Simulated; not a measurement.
## From HSE06 to G0W0: Cs2AgSbBr6 (Fm-3m)

Aim: the quasiparticle gap of Cs2AgSbBr6 (Fm-3m), starting from HSE06.

Main program and level: unnamed code; HSE06, then G0W0 on it, plane waves, PAW.

**Experimental background.**

- Gap 2.18 eV: indirect optical gap from Tauc plot; photothermal deflection spectroscopy; film (solution-processed film on quartz, about 200 nm thick) (“Bandgap Lowering in Mixed Alloys of Cs2Ag(SbxBi1-x)Br6 Double Perovskite Thin Films”, 2020, arxiv:2007.00388).

Report form: the programs' logs are mostly left out.

In doubt: masses and optical values from hybrid runs of this build are listed as unsure (step 3), which bears on the screening that GW takes from such a start; one-shot GW on d or f shells is unsure (step 3), so the values of those runs are not to be relied on.

## (1) The structure

Symmetry: Fm-3m, No. 225, cubic system. The conventional cell has a = 11.379 Å, b = 11.379 Å, c = 11.379 Å, α = 90.00°, β = 90.00°, γ = 90.00°. Cs has 12 Br at 4.02 Å nearest. Nearest to Ag lie 6 Br at 2.86 Å. Sb has 6 Br at 2.83 Å nearest. Nearest to Br lie 1 Sb at 2.83 Å and 1 Ag at 2.86 Å and 4 Cs at 4.02 Å. Farther neighbours and most contacts between anions are not listed.

The cell and positions are those that the Materials Project relaxed with its own functionals (PBE, PBE+U or r2SCAN), kept fixed. Spin-orbit coupling is left out unless a step names it.

## (2) The starting point: HSE06

The screened hybrid is the usual rung above semilocal functionals: a quarter of exact exchange, cut off beyond a few ångström.

This step: DFT, HSE06, plane waves, PAW; PAW set soft_1.

File input.yaml:

```yaml
crystal:
  lattice:
    - [0.0, 5.689253, 5.689253]
    - [5.689253, 0.0, 5.689253]
    - [5.689253, 5.689253, 0.0]
  atoms:
    - { symbol: Cs, position: [0.75, 0.75, 0.75] }
    - { symbol: Cs, position: [0.25, 0.25, 0.25] }
    - { symbol: Ag, position: [0.5, 0.5, 0.5] }
    - { symbol: Sb, position: [0.0, 0.0, 0.0] }
    - { symbol: Br, position: [0.751554, 0.248446, 0.248446] }
    - { symbol: Br, position: [0.248446, 0.248446, 0.751554] }
    - { symbol: Br, position: [0.248446, 0.751554, 0.751554] }
    - { symbol: Br, position: [0.248446, 0.751554, 0.248446] }
    - { symbol: Br, position: [0.751554, 0.248446, 0.751554] }
    - { symbol: Br, position: [0.751554, 0.751554, 0.248446] }
kpoints:
  mp_grid: { grid: [2, 2, 2] }
  band_path:
    path:
      - [0.0, 0.0, 0.0]
      - [0.5, 0.0, 0.5]
      - [0.625, 0.25, 0.625]
      - [0.375, 0.375, 0.75]
      - [0.5, 0.5, 0.5]
      - [0.5, 0.25, 0.75]
      - [0.5, 0.4, 0.6]
    npoints: 1
hamiltonian:
  xc: hse06
  pseudopotentials: { kind: paw, paw: { folder: soft_1 } }
scf:
  occupations: { method: fixed }
  n_extra_bands: 7
output:
  eigenvalues: true
```

Run with:

```bash
$ dft run input.yaml --threads 3 --pin off --max-ram 92160MiB --backend cuda --events-out ev --progress --plain --runs-dir out --devices 1 --max-vram 13GiB
```

Elapsed: 25 s, on 1 × NVIDIA H100 80GB HBM3 (shared by 6 runs) with 3 threads of AMD EPYC 7R13 (Zen 3), shared host; peak memory 1.3 GiB; 44 s of CPU time.

This step gave:

```
gap                     : 1.663 eV
valence top at          : X
conduction bottom at    : L
least direct gap        : 2.688 eV
exact-exchange fraction : 0.25
```

The gap is indirect, with the least direct gap 1.02 eV higher.

## (3) G0W0 on the 2×2×2 mesh

G0W0 replaces the xc potential by the self-energy, built once from these orbitals. Only a window of levels is corrected, while the sums run over the empty bands that the input names. This step takes PAW set soft_1 files.

This step: G0W0 on HSE06, plane waves, PAW; PAW set soft_1.

input.yaml, the sections that differ from step 2:

```yaml
kpoints:
  mp_grid: { grid: [2, 2, 2] }
scf:
  occupations: { method: fixed }
gw:
  n_empty_bands: 1099
  ecut_chi: 120.0
  qp_bands: [v3, c3]
  qp_kpoints: band_edges
  screening: { model: contour_deformation }
# crystal, hamiltonian: as in step 2
# output: removed
```

Wall time 2.9 min (1 × NVIDIA H100 80GB HBM3 (shared by 6 runs) with 3 threads); peak memory 2.4 GiB; 3.8 min of CPU time.

Numbers from this step:

```
bands summed                                 : 1146
RPA ε∞ on this mesh (eigenvalues)            : 4.451, 4.451, 4.451
plane waves in the screening matrix          : 1067
q-points in the mesh                         : 8
G0W0 gap on the mesh                         : 2.216 eV
k of the valence top                         : 0, -0.5, -0.5
k of the conduction bottom                   : 0, 0, -0.5
starting gap on the mesh                     : 1.663 eV
Z at the valence top                         : 0.7822
Z at the conduction bottom                   : 0.7990
least direct G0W0 gap on the computed points : 3.465 eV
```

The gap on the mesh goes from 1.66 eV to 2.22 eV, a correction of +0.55 eV. Between the two edge states, bare exchange in place of the xc potential would open the gap by 5.54 eV, and correlation takes back 4.98 eV.

Limits: finite bands, cutoff and mesh; d shell near the gap, gap tends to lie low; no spin-orbit coupling; coarse k mesh. v1 is the top filled band, c1 the lowest empty one. The levels before and after the correction (eV, zero at the valence-band top of each column):

|  | conduction bottom | valence top |
| --- | --- | --- |
| HSE06 | 1.66 | 0.00 |
| G0W0 | 2.22 | 0.00 |

|  | level | occupation | energy (eV) |
| --- | --- | --- | --- |
| HSE06 | (0 0 -0.5) v3-v2 | 2 | -1.688 |
| HSE06 | (0 0 -0.5) v1 | 2 | -1.117 |
| HSE06 | (0 0 -0.5) c1 | 0 | 1.663 |
| HSE06 | (0 0 -0.5) c2-c3 | 0 | 3.948 |
| HSE06 | (0 -0.5 -0.5) v3 | 2 | -1.573 |
| HSE06 | (0 -0.5 -0.5) v2 | 2 | -1.253 |
| HSE06 | (0 -0.5 -0.5) v1 | 2 | 0.000 |
| HSE06 | (0 -0.5 -0.5) c1-c2 | 0 | 3.125 |
| HSE06 | (0 -0.5 -0.5) c3 | 0 | 3.449 |
| G0W0 | (0 0 -0.5) v3-v2 | 2 | -1.844 |
| G0W0 | (0 0 -0.5) v1 | 2 | -1.249 |
| G0W0 | (0 0 -0.5) c1 | 0 | 2.216 |
| G0W0 | (0 0 -0.5) c2-c3 | 0 | 4.600 |
| G0W0 | (0 -0.5 -0.5) v3 | 2 | -1.849 |
| G0W0 | (0 -0.5 -0.5) v2 | 2 | -1.198 |
| G0W0 | (0 -0.5 -0.5) v1 | 2 | 0.000 |
| G0W0 | (0 -0.5 -0.5) c1-c2 | 0 | 3.725 |
| G0W0 | (0 -0.5 -0.5) c3 | 0 | 4.064 |

Mean over the mesh in bins of 0.25 1/Å. Table of static inverse dielectric function, diagonal by length of q+G:

| length of q+G (Å⁻¹) | static inverse dielectric function, diagonal |
| --- | --- |
| 0.51 | 0.378 |
| 0.78 | 0.441 |
| 0.95 | 0.498 |
| 1.26 | 0.568 |
| 1.47 | 0.627 |
| 1.72 | 0.674 |
| 2.05 | 0.743 |
| 2.29 | 0.784 |
| 2.48 | 0.811 |
| 2.78 | 0.845 |
| 3.01 | 0.867 |
| 3.24 | 0.886 |
| 3.52 | 0.906 |
| 3.76 | 0.921 |
| 4.00 | 0.933 |
| 4.27 | 0.946 |
| 4.52 | 0.956 |
| 4.76 | 0.965 |
| 5.01 | 0.972 |
| 5.25 | 0.978 |
| 5.50 | 0.983 |

How the two edges are built up, in eV (the quasiparticle level is the starting level plus Σx plus Σc less Vxc):

| run | edge | start | Σx | Σc | Vxc | Z | QP |
| --- | --- | --- | --- | --- | --- | --- | --- |
| G0W0 | valence top | 3.42 | -22.04 | 1.53 | -20.19 | 0.78 | 3.10 |
| G0W0 | conduction bottom | 5.08 | -9.13 | -3.45 | -12.82 | 0.80 | 5.32 |

For a hybrid start, Vxc holds its share of exact exchange.

## (4) Results

- HSE06 gap: 1.66 eV, indirect
- G0W0 gap on the mesh: 2.22 eV, from k = (0.000, -0.500, -0.500) to k = (0.000, 0.000, -0.500)
- GW settings: 2×2×2 mesh, 1099 empty bands, screening to 120 eV, PAW set soft_1 files
- known limits: not at the basis limit; d shell near the gap, gap tends to lie low; no spin-orbit coupling; coarse k mesh

What this shows: G0W0 changes the gap by +0.55 eV, from 1.66 eV to 2.22 eV on the mesh: the valence edge shifts by −0.32 eV and the conduction edge by +0.24 eV on the run's own scale. Z is 0.78 and 0.80 at the edges, as usual for well-defined quasiparticles. The GW step took 2.9 min, about 7.0 times the 25 s of the HSE06 step. Bands and cutoff are finite, so the gap is not at the basis limit. The miss can reach some tenths of an eV and take either sign; the mesh is an error of its own. Against experiment, by G0W0@HSE06: the gap of 2.22 eV lies +0.04 eV from the measured 2.18 eV (indirect, 2020). The calculation has static nuclei and no excitons; a measured gap holds zero-point and thermal motion, which mostly lowers it. The 2×2×2 mesh is coarse for this cell (its supercell is 16 Å along the shortest edge). The RPA ε∞ on it, from the HSE06 start, is 4.45; such meshes misread the long-range screening, most where the gap is narrow. A d shell, filled or nearly so, lies near the gap. One-shot GW converges very slowly in bands there, not always from below, and on a semilocal start the gap tends to come out low; starts rich in exact exchange can overshoot instead. The many-body steps are scalar-relativistic: spin-orbit coupling is not in them.

[Paths, hosts, dates, memory and timing lines, banners, echoed tables and standing remarks are left out of the program output.]

[Logs are printed without paths, hosts, clocks, repeated set-up lines and the standing remarks that a program may print on its own settings, such as how far it seeks lower states.]

[Runs of the session that timed out or met a known fault of the program may be left out.]

[Cells called generated may have been cut or substituted from an entry of the Crystallography Open Database or the Materials Project.]

[Hosts, paths, dates, database ids (printed as entryN), source tags and the programs' standing remarks are cut or masked in the printed files.]
